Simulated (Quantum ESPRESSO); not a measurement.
## Magnetic state of ScFeGe from several starts

Wanted: the moments of ScFeGe and the energy of each order that was tried.

Calculated with Quantum ESPRESSO 7.5; PBE; plane waves with GBRV 1.5 PBE potentials, no spin-orbit coupling.

**1. The structure**

It takes space group P-62m (No. 189, hexagonal). The conventional cell has a = 6.585 Å, b = 6.585 Å, c = 3.952 Å, α = 90.00°, β = 90.00°, γ = 120.00°. Nearest to Sc lie 5 Ge at 2.74 to 2.80 Å and 6 Fe at 3.06 to 3.09 Å. Nearest to Fe lie 4 Ge at 2.49 to 2.61 Å and 2 Fe at 2.62 Å and 6 Sc at 3.06 to 3.09 Å. Nearest to Ge lie 6 Fe at 2.49 Å and 3 Sc at 2.74 Å. Nearest to Ge lie 3 Fe at 2.61 Å and 6 Sc at 2.80 Å. Farther neighbours are not listed.

The cell comes from Materials Project 2023-11-01, a database of computed structures, and need not be the stable phase.

**2. Start 1: ferro +++**

The signs are those of the starting moments on the seeded atoms, the atoms that are given a moment.

Contents of pw.in:

```
&CONTROL
  calculation = 'scf'
  prefix = 'pwscf'
  outdir = './tmp'
  pseudo_dir = './pseudo'
  disk_io = 'nowf'
/
&SYSTEM
  ibrav = 0
  celldm(1) = 8
  nat = 9
  ntyp = 3
  ecutwfc = 40
  ecutrho = 280
  nbnd = 81
  occupations = 'smearing'
  smearing = 'fd'
  degauss = 0.00367493
  nspin = 2
  starting_magnetization(1) = 0
  starting_magnetization(2) = 0.175
  starting_magnetization(3) = 0
/
&ELECTRONS
  conv_thr = 1.8d-08
  electron_maxstep = 150
  mixing_beta = 0.3
/
ATOMIC_SPECIES
Sc     44.9559 sc_pbe_v1.uspp.F.UPF
Fe     55.8450 fe_pbe_v1.5.uspp.F.UPF
Ge     72.6300 ge_pbe_v1.4.uspp.F.UPF
CELL_PARAMETERS alat
   1.5555282480095    0.0000000000000    0.0000000000000
  -0.7777641240166    1.3471269790862    0.0000000000000
   0.0000000000000    0.0000000000000    0.9334477771768
ATOMIC_POSITIONS crystal
Sc      0.5839691600    0.0000000000    0.5000000000
Sc      0.4160308400    0.4160308400    0.5000000000
Sc      0.0000000000    0.5839691600    0.5000000000
Fe      0.2294909900    0.0000000000    0.0000000000
Fe      0.7705090100    0.7705090100    0.0000000000
Fe      0.0000000000    0.2294909900    0.0000000000
Ge      0.0000000000    0.0000000000    0.5000000000
Ge      0.3333333300    0.6666666700    0.0000000000
Ge      0.6666666700    0.3333333300    0.0000000000
K_POINTS automatic
8 8 8 0 0 0
```

Run with:

```bash
> OMP_NUM_THREADS=1 mpirun -n 4 pw.x -nk 4 -in pw.in > pw.out
```

The log of the run:

```text
Program PWSCF v.7.5 starts

     Message from routine setup:
     using ibrav=0 with symmetry is DISCOURAGED, use correct ibrav instead

     K-points division:     npool     =       4
     Subspace diagonalization in iterative solution of the eigenvalue problem:

     G-vector sticks info
     --------------------
     sticks:   dense  smooth     PW     G-vecs:    dense   smooth      PW
     Sum        3001    1711    499                79215    34141    5459

     Using Slab Decomposition

     bravais-lattice index     =            0
     lattice parameter (alat)  =       8.0000  a.u.
     unit-cell volume          =    1001.4896 (a.u.)^3
     number of atoms/cell      =            9
     number of atomic types    =            3
     number of electrons       =       123.00
     number of Kohn-Sham states=           81
     kinetic-energy cutoff     =      40.0000  Ry
     charge density cutoff     =     280.0000  Ry
     scf convergence threshold =      1.8E-08
     mixing beta               =       0.3000
     number of iterations used =            8  plain     mixing
     Exchange-correlation=  SLA  PW   PBX  PBC
                           (   1   4   3   4   0   0   0)

     celldm(1)=   8.000000  celldm(2)=   0.000000  celldm(3)=   0.000000
     celldm(4)=   0.000000  celldm(5)=   0.000000  celldm(6)=   0.000000

     crystal axes: (cart. coord. in units of alat)
               a(1) = (   1.555528   0.000000   0.000000 )
               a(2) = (  -0.777764   1.347127   0.000000 )
               a(3) = (   0.000000   0.000000   0.933448 )

     reciprocal axes: (cart. coord. in units 2 pi/alat)
               b(1) = (  0.642868  0.371160 -0.000000 )
               b(2) = (  0.000000  0.742321  0.000000 )
               b(3) = (  0.000000 -0.000000  1.071297 )

     PseudoPot. # 1 for Sc read from file:
     sc_pbe_v1.uspp.F.UPF
     Pseudo is Ultrasoft + core correction, Zval = 11.0
     Generated by new atomic code, or converted to UPF format
     Using radial grid of  849 points,  6 beta functions with:
                l(1) =   0
                l(2) =   0
                l(3) =   1
                l(4) =   1
                l(5) =   2
                l(6) =   2
     Q(r) pseudized with  6 coefficients,  rinner =    1.200   1.200   1.200
                                                       1.200   1.200

     PseudoPot. # 2 for Fe read from file:
     fe_pbe_v1.5.uspp.F.UPF
     Pseudo is Ultrasoft + core correction, Zval = 16.0
     Generated by new atomic code, or converted to UPF format
     Using radial grid of  861 points,  6 beta functions with:
                l(1) =   0
                l(2) =   0
                l(3) =   1
                l(4) =   1
                l(5) =   2
                l(6) =   2
     Q(r) pseudized with  8 coefficients,  rinner =    1.000   1.000   1.000
                                                       1.000   1.000

     PseudoPot. # 3 for Ge read from file:
     ge_pbe_v1.4.uspp.F.UPF
     Pseudo is Ultrasoft + core correction, Zval = 14.0
     Generated by new atomic code, or converted to UPF format
     Using radial grid of  873 points,  6 beta functions with:
                l(1) =   0
                l(2) =   0
                l(3) =   1
                l(4) =   1
                l(5) =   2
                l(6) =   2
     Q(r) pseudized with  8 coefficients,  rinner =    1.400   1.400   1.400
                                                       1.400   1.400

     atomic species   valence    mass     pseudopotential
     Sc               11.00    44.95590     Sc( 1.00)
     Fe               16.00    55.84500     Fe( 1.00)
     Ge               14.00    72.63000     Ge( 1.00)

     Starting magnetic structure
     atomic species   magnetization
     Sc              0.000
     Fe              0.175
     Ge              0.000

     12 Sym. Ops. (no inversion) found

   Cartesian axes

     site n.     atom                  positions (alat units)
         1        Sc     tau(   1) = (   0.9083805   0.0000000   0.4667239  )
         2        Sc     tau(   2) = (   0.3235739   0.5604464   0.4667239  )
         3        Sc     tau(   3) = (  -0.4541903   0.7866806   0.4667239  )
         4        Fe     tau(   4) = (   0.3569797   0.0000000   0.0000000  )
         5        Fe     tau(   5) = (   0.5992743   1.0379735   0.0000000  )
         6        Fe     tau(   6) = (  -0.1784899   0.3091535   0.0000000  )
         7        Ge     tau(   7) = (   0.0000000   0.0000000   0.4667239  )
         8        Ge     tau(   8) = (  -0.0000000   0.8980847   0.0000000  )
         9        Ge     tau(   9) = (   0.7777641   0.4490423   0.0000000  )

     number of k points=    50  Fermi-Dirac smearing, width (Ry)=  0.0037
                       cart. coord. in units 2pi/alat
        k(    1) = (   0.0000000   0.0000000   0.0000000), wk =   0.0019531
        k(    2) = (   0.0000000   0.0000000   0.1339122), wk =   0.0039062
        k(    3) = (   0.0000000   0.0000000   0.2678243), wk =   0.0039062
        k(    4) = (   0.0000000   0.0000000   0.4017365), wk =   0.0039062
        k(    5) = (   0.0000000   0.0000000  -0.5356486), wk =   0.0019531
        [... 45 further k-points ...]

     Dense  grid:    79215 G-vectors     FFT dimensions: (  72,  72,  40)

     Smooth grid:    34141 G-vectors     FFT dimensions: (  54,  54,  32)

     Check: negative core charge=   -0.000023
     Generating pointlists ...
     new r_m :   0.2669 (alat units)  2.1356 (a.u.) for type    1
     new r_m :   0.2424 (alat units)  1.9391 (a.u.) for type    2
     new r_m :   0.2424 (alat units)  1.9391 (a.u.) for type    3

     Initial potential from superposition of free atoms

     starting charge     119.9902, renormalised to     123.0000
     Starting wfcs are  105 randomized atomic wfcs

     Self-consistent Calculation

     iteration #  1     ecut=    40.00 Ry     beta= 0.30
     Davidson diagonalization with overlap
     ethr =  1.00E-02,  avg # of iterations =  2.0

     total energy              =   -1668.12116662 Ry
     estimated scf accuracy    <      19.43958061 Ry

     total magnetization       =     1.43 Bohr mag/cell
     absolute magnetization    =     2.23 Bohr mag/cell

     iteration #  2     ecut=    40.00 Ry     beta= 0.30
     Davidson diagonalization with overlap
     ethr =  1.00E-02,  avg # of iterations =  4.5

     total energy              =   -1667.91528996 Ry
     estimated scf accuracy    <     133.34156402 Ry

     total magnetization       =     0.36 Bohr mag/cell
     absolute magnetization    =     0.54 Bohr mag/cell

     iteration #  3     ecut=    40.00 Ry     beta= 0.30
     Davidson diagonalization with overlap
     ethr =  1.00E-02,  avg # of iterations =  4.2

     total energy              =   -1675.35825658 Ry
     estimated scf accuracy    <       1.90649580 Ry

     total magnetization       =     4.64 Bohr mag/cell
     absolute magnetization    =     5.77 Bohr mag/cell

     [... further iterations left out ...]

     iteration # 15     ecut=    40.00 Ry     beta= 0.30
     Davidson diagonalization with overlap
     ethr =  1.69E-08,  avg # of iterations =  2.7

     total energy              =   -1675.32882164 Ry
     estimated scf accuracy    <       0.00000364 Ry

     total magnetization       =     6.20 Bohr mag/cell
     absolute magnetization    =     7.95 Bohr mag/cell

     iteration # 16     ecut=    40.00 Ry     beta= 0.30
     Davidson diagonalization with overlap
     ethr =  2.96E-09,  avg # of iterations =  2.4

     total energy              =   -1675.32882310 Ry
     estimated scf accuracy    <       0.00000044 Ry

     total magnetization       =     6.19 Bohr mag/cell
     absolute magnetization    =     7.94 Bohr mag/cell

     iteration # 17     ecut=    40.00 Ry     beta= 0.30
     Davidson diagonalization with overlap
     ethr =  3.56E-10,  avg # of iterations =  3.1

     total energy              =   -1675.32882343 Ry
     estimated scf accuracy    <       0.00000008 Ry

     total magnetization       =     6.20 Bohr mag/cell
     absolute magnetization    =     7.94 Bohr mag/cell

     iteration # 18     ecut=    40.00 Ry     beta= 0.30
     Davidson diagonalization with overlap
     ethr =  6.52E-11,  avg # of iterations =  2.6

     Magnetic moment per site  (integrated on atomic sphere of radius R)
     atom   1 (R=0.267)  charge=  9.0645  magn= -0.1015
     atom   2 (R=0.267)  charge=  9.0645  magn= -0.1015
     atom   3 (R=0.267)  charge=  9.0645  magn= -0.1015
     atom   4 (R=0.242)  charge= 14.3522  magn=  2.2554
     atom   5 (R=0.242)  charge= 14.3522  magn=  2.2554
     atom   6 (R=0.242)  charge= 14.3522  magn=  2.2554
     atom   7 (R=0.242)  charge= 12.0116  magn= -0.0396
     atom   8 (R=0.242)  charge= 11.9784  magn= -0.0172
     atom   9 (R=0.242)  charge= 11.9784  magn= -0.0172

     End of self-consistent calculation

     Number of k-points >= 100: set verbosity='high' to print the bands.

     the Fermi energy is    13.0367 ev

!    total energy              =   -1675.32882349 Ry
     estimated scf accuracy    <       0.00000002 Ry
     smearing contrib. (-TS)   =      -0.00580229 Ry
     internal energy E=F+TS    =   -1675.32302121 Ry

     The total energy is F=E-TS. E is the sum of the following terms:
     one-electron contribution =    -919.92043818 Ry
     hartree contribution      =     536.65443325 Ry
     xc contribution           =    -302.92572086 Ry
     ewald contribution        =    -989.13129542 Ry

     total magnetization       =     6.20 Bohr mag/cell
     absolute magnetization    =     7.94 Bohr mag/cell

     convergence has been achieved in  18 iterations

=------------------------------------------------------------------------------=
   JOB DONE.
=------------------------------------------------------------------------------=
```

It took 3 min on 4 MPI ranks of Intel Xeon 6975P-C (Granite Rapids), shared host; peak memory 1.2 GiB; 12 min of CPU time.

Spin moment in the atom's sphere by atom:

| atom | spin moment in the atom's sphere (μB) |
| --- | --- |
| Sc1 | -0.10 |
| Sc2 | -0.10 |
| Sc3 | -0.10 |
| Fe4 | 2.26 |
| Fe5 | 2.26 |
| Fe6 | 2.26 |
| Ge7 | -0.04 |
| Ge8 | -0.02 |
| Ge9 | -0.02 |

Numbers from this step:

| Item | Value |
| --- | --- |
| smearing term TS | 0.07894 eV |
| magnetization | 6.196 μB |
| absolute magnetization | 7.941 μB |
| final state | ferromagnetic |

Spin density in the ac plane at fractional y = 0.000, with atoms of Sc and Fe and Ge within 0.2 Å of it.

Values in e/Å³, 6 rows by 16 columns, each cell a mean:
```
 0.0  0.0  0.4  1.8  1.5  0.3  0.0  0.0  0.0  0.0  0.0  0.0  0.0  0.0  0.0  0.0
 0.0  0.0  0.0  0.1  0.1  0.0  0.0  0.0  0.0  0.0  0.0  0.0  0.0  0.0  0.0  0.0
 0.0  0.0  0.0  0.0  0.0  0.0  0.0  0.0  0.0 -0.1 -0.1  0.0  0.0  0.0  0.0  0.0
 0.0  0.0  0.0  0.0  0.0  0.0  0.0  0.0  0.0  0.0  0.0  0.0  0.0  0.0  0.0  0.0
 0.0  0.0  0.1  0.2  0.2  0.1  0.0  0.0  0.0  0.0  0.0  0.0  0.0  0.0  0.0  0.0
 0.0  0.1  0.7  3.0  2.5  0.5  0.1  0.0  0.0  0.0  0.0  0.0  0.0  0.0  0.0  0.0
```
Columns run along a (6.6 Å), rows up along c (4.0 Å). Atoms in or near the plane, at fractional coordinates: Sc at (0.58, 0.50), Fe at (0.23, 0.00), Ge at (0.00, 0.50).

Valence density in the ac plane at fractional y = 0.000, with atoms of Sc and Fe and Ge within 0.2 Å of it. It is the smooth field of the valence electrons, not physical close to the nuclei.

Values in e/Å³, 6 rows by 16 columns, each cell a mean:
```
 0  0  3 11  9  1  0  0  0  0  0  0  0  0  0  0
 1  1  0  0  0  0  0  0  1  1  1  0  0  0  0  1
25  4  0  0  0  0  0  1  4  5  5  1  0  0  1 14
12  2  0  0  0  0  0  1  3  5  3  1  0  0  1  7
 0  0  1  1  1  0  0  0  0  0  0  0  0  0  0  0
 0  0  4 16 15  2  0  0  0  0  0  0  0  0  0  0
```
Columns run along a (6.6 Å), rows up along c (4.0 Å). Atoms in or near the plane, at fractional coordinates: Sc at (0.58, 0.50), Fe at (0.23, 0.00), Ge at (0.00, 0.50).

(Part 1 of 2 ends here.)

[Logs and program files are shortened in this print: banners, set-up blocks, solver, clock and traceback lines can be left out without a mark of their own.]

[Logs are printed without paths, hosts, clocks, repeated set-up lines and the standing remarks that a program may print on its own settings, such as how far it seeks lower states.]

[Hosts, paths, dates, database ids (printed as entryN), source tags and the programs' standing remarks are cut or masked in the printed files.]

[Where a cell is said to come from a database of computed structures, the database is the Materials Project.]
